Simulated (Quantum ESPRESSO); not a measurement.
# Magnetic state of SrMn2As2 from several starts, part 3 of 3

Does SrMn2As2 prefer parallel or opposed moments, or none?

Quantum ESPRESSO 7.5; PBE; plane waves with GBRV 1.5 PBE potentials, no spin-orbit coupling.

So far, absolute magnetization (μB): step 2 (run 1, typed as ferro ++) 6.50; step 3 (antiferromagnetic, Kohn–Sham states 34, start moments [0.0 …) 7.73.

### Step 6. Run 5, typed as antiferro q=(0,1/2,0) +−−+

This order needs a doubled cell of 10 atoms.

The input, pw.in:

```
&CONTROL
  calculation = 'scf'
  prefix = 'pwscf'
  outdir = './tmp'
  pseudo_dir = './pseudo'
  disk_io = 'nowf'
/
&SYSTEM
  ibrav = 0
  celldm(1) = 8
  nat = 10
  ntyp = 4
  ecutwfc = 40
  ecutrho = 280
  nbnd = 64
  occupations = 'smearing'
  smearing = 'fd'
  degauss = 0.00367493
  nspin = 2
  starting_magnetization(1) = 0
  starting_magnetization(2) = 0.2333
  starting_magnetization(3) = -0.2333
  starting_magnetization(4) = 0
/
&ELECTRONS
  conv_thr = 2d-08
  electron_maxstep = 150
  mixing_beta = 0.3
/
ATOMIC_SPECIES
Sr     87.6200 sr_pbe_v1.uspp.F.UPF
Mn1    54.9380 mn_pbe_v1.5.uspp.F.UPF
Mn2    54.9380 mn_pbe_v1.5.uspp.F.UPF
As     74.9216 as_pbe_v1.uspp.F.UPF
CELL_PARAMETERS alat
   0.9628886845732    0.0000000000000    0.0000000000000
  -0.9628886845968    1.6677721237164    0.0000000000000
   0.0000000000000    0.0000000000000    1.7365324055280
ATOMIC_POSITIONS crystal
Sr      0.0000000000    0.0000000000    0.0000000000
Sr      0.0000000000    0.5000000000    0.0000000000
Mn1     0.6666666700    0.1666666650    0.3876830000
Mn2     0.6666666700    0.6666666650    0.3876830000
Mn2     0.3333333300    0.3333333350    0.6123170000
Mn1     0.3333333300    0.8333333350    0.6123170000
As      0.6666666700    0.1666666650    0.7179570000
As      0.6666666700    0.6666666650    0.7179570000
As      0.3333333300    0.3333333350    0.2820430000
As      0.3333333300    0.8333333350    0.2820430000
K_POINTS automatic
10 5 4 0 0 0
```

Started as:

```console
OMP_NUM_THREADS=1 mpirun -n 4 pw.x -nk 4 -in pw.in > pw.out
```

What it wrote:

```text
     [... lines left out ...]
Program PWSCF v.7.5 starts
     [... lines left out ...]
     number of atoms/cell      =           10
     [... lines left out ...]
     number of electrons       =       100.00
     number of Kohn-Sham states=           64
     kinetic-energy cutoff     =      40.0000  Ry
     charge density cutoff     =     280.0000  Ry
     scf convergence threshold =      2.0E-08
     [... lines left out ...]
      4 Sym. Ops., with inversion, found
     [... lines left out ...]
     number of k points=    66  Fermi-Dirac smearing, width (Ry)=  0.0037
     [... lines left out ...]
     iteration # 15     ecut=    40.00 Ry     beta= 0.30
     [... lines left out ...]
     Magnetic moment per site  (integrated on atomic sphere of radius R)
     atom   1 (R=0.306)  charge=  8.1394  magn= -0.0013
     atom   2 (R=0.306)  charge=  8.1394  magn=  0.0013
     atom   3 (R=0.237)  charge= 13.0746  magn=  3.4070
     atom   4 (R=0.237)  charge= 13.0746  magn= -3.4070
     atom   5 (R=0.237)  charge= 13.0746  magn= -3.4070
     atom   6 (R=0.237)  charge= 13.0746  magn=  3.4070
     atom   7 (R=0.237)  charge=  2.7358  magn=  0.0064
     atom   8 (R=0.237)  charge=  2.7358  magn= -0.0064
     atom   9 (R=0.237)  charge=  2.7358  magn= -0.0064
     atom  10 (R=0.237)  charge=  2.7358  magn=  0.0064
     [... lines left out ...]
     the Fermi energy is     9.7454 ev
!    total energy              =   -1146.59738313 Ry
     estimated scf accuracy    <       0.00000001 Ry
     smearing contrib. (-TS)   =      -0.00126968 Ry
     [... lines left out ...]
     total magnetization       =    -0.00 Bohr mag/cell
     absolute magnetization    =    15.54 Bohr mag/cell
     convergence has been achieved in  15 iterations
```

It took 4.8 min on 4 MPI ranks of Intel Xeon Platinum 8559C (Emerald Rapids), shared host; peak memory 1.7 GiB.

Read from the output:

- smearing term TS: 0.01727 eV
- magnetization: 0 μB
- absolute magnetization: 15.54 μB
- final state: antiferromagnetic
- largest moment: 3.407 μB

### Step 7. Start 6: no spin polarisation

The input, pw.in:

```
&CONTROL
  calculation = 'scf'
  prefix = 'pwscf'
  outdir = './tmp'
  pseudo_dir = './pseudo'
  disk_io = 'nowf'
/
&SYSTEM
  ibrav = 0
  celldm(1) = 8
  nat = 5
  ntyp = 3
  ecutwfc = 40
  ecutrho = 280
  nbnd = 34
  occupations = 'smearing'
  smearing = 'fd'
  degauss = 0.00367493
/
&ELECTRONS
  conv_thr = 1d-08
  electron_maxstep = 150
  mixing_beta = 0.3
/
ATOMIC_SPECIES
Sr     87.6200 sr_pbe_v1.uspp.F.UPF
Mn     54.9380 mn_pbe_v1.5.uspp.F.UPF
As     74.9216 as_pbe_v1.uspp.F.UPF
CELL_PARAMETERS alat
   0.9628886845732    0.0000000000000    0.0000000000000
  -0.4814443422984    0.8338860618582    0.0000000000000
   0.0000000000000    0.0000000000000    1.7365324055280
ATOMIC_POSITIONS crystal
Sr      0.0000000000    0.0000000000    0.0000000000
Mn      0.6666666700    0.3333333300    0.3876830000
Mn      0.3333333300    0.6666666700    0.6123170000
As      0.6666666700    0.3333333300    0.7179570000
As      0.3333333300    0.6666666700    0.2820430000
K_POINTS automatic
10 10 4 0 0 0
```

What it wrote:

```text
     [... lines left out ...]
Program PWSCF v.7.5 starts
     [... lines left out ...]
     number of atoms/cell      =            5
     [... lines left out ...]
     number of electrons       =        50.00
     number of Kohn-Sham states=           34
     kinetic-energy cutoff     =      40.0000  Ry
     charge density cutoff     =     280.0000  Ry
     scf convergence threshold =      1.0E-08
     [... lines left out ...]
     12 Sym. Ops., with inversion, found
     [... lines left out ...]
     number of k points=    50  Fermi-Dirac smearing, width (Ry)=  0.0037
     [... lines left out ...]
     iteration # 13     ecut=    40.00 Ry     beta= 0.30
     [... lines left out ...]
     the Fermi energy is     9.4801 ev
!    total energy              =    -573.18287437 Ry
     estimated scf accuracy    <          5.3E-09 Ry
     smearing contrib. (-TS)   =      -0.00587239 Ry
     [... lines left out ...]
     convergence has been achieved in  13 iterations
```

The job ended after 23 s (4 MPI ranks; peak memory 0.57 GiB; 93 s of CPU time).

Read from the output:

| Item | Value |
| --- | --- |
| smearing term TS | 0.07990 eV |
| final state | non-magnetic (no spin polarisation) |

### Step 8. Ranking

An order is kept where moments of 0.15 μB or more survive with the typed signs; meshes match where a doubled cell samples the same k points as the first cell.

Orders:

```csv
start,final state,typed order kept,energy over the lowest (meV a seeded atom),largest site moment (μB),net moment (μB a cell of the first run),mesh matched,CPU time (s)
ferro ++,ferromagnetic,yes,277.9,2.784,5.891,yes,193.2
antiferro +-,antiferromagnetic,yes,0,3.345,0,yes,199.5
"antiferro q=(0,0,1/2) +--+",antiferromagnetic,yes,9.543,3.35,0,yes,613.8
"antiferro q=(0,1/2,0) +-+-",antiferromagnetic,yes,183.7,3.29,0,yes,1355
"antiferro q=(0,1/2,0) +--+",antiferromagnetic,yes,75.51,3.407,0,yes,1160
no spin polarisation,non-magnetic,-,863.4,0,0,yes,92.64
```

### Step 9. Outcome

| Item | Value |
| --- | --- |
| lowest state found | antiferromagnetic (from antiferro +-) |
| largest site moment | 3.34 μB |
| next state with moments | antiferromagnetic, 9.54 meV a seeded atom higher |
| state without moments | 863 meV a seeded atom higher |

In words: This is the lowest of 6 collinear or spinless starts, no proof of the ground state. A computed site moment is spin alone and hangs on the region that is counted: the program's spheres do not touch and miss the tail of the moment. Measured moments hold any orbital part as well, and belong to the order of the sample, which need not be the order of this run.

Comparison with the measured values:

| quantity | measured | in the sphere |
| --- | --- | --- |
| moment (Mn) (μB) | 3.6 | 3.34 (-7.1 %) |

Measured values from arxiv:1605.02004 (2016).

Verdict: The moment is off by -7.1 %. No cell relaxation is part of this session.

[Logs and program files are shortened in this print: banners, set-up blocks, solver, clock and traceback lines can be left out without a mark of their own.]

[Logs are printed without paths, hosts, clocks, repeated set-up lines and the standing remarks that a program may print on its own settings, such as how far it seeks lower states.]

[Hosts, paths, dates, database ids (printed as entryN), source tags and the programs' standing remarks are cut or masked in the printed files.]

[Where a cell is said to come from a database of computed structures, the database is the Materials Project.]
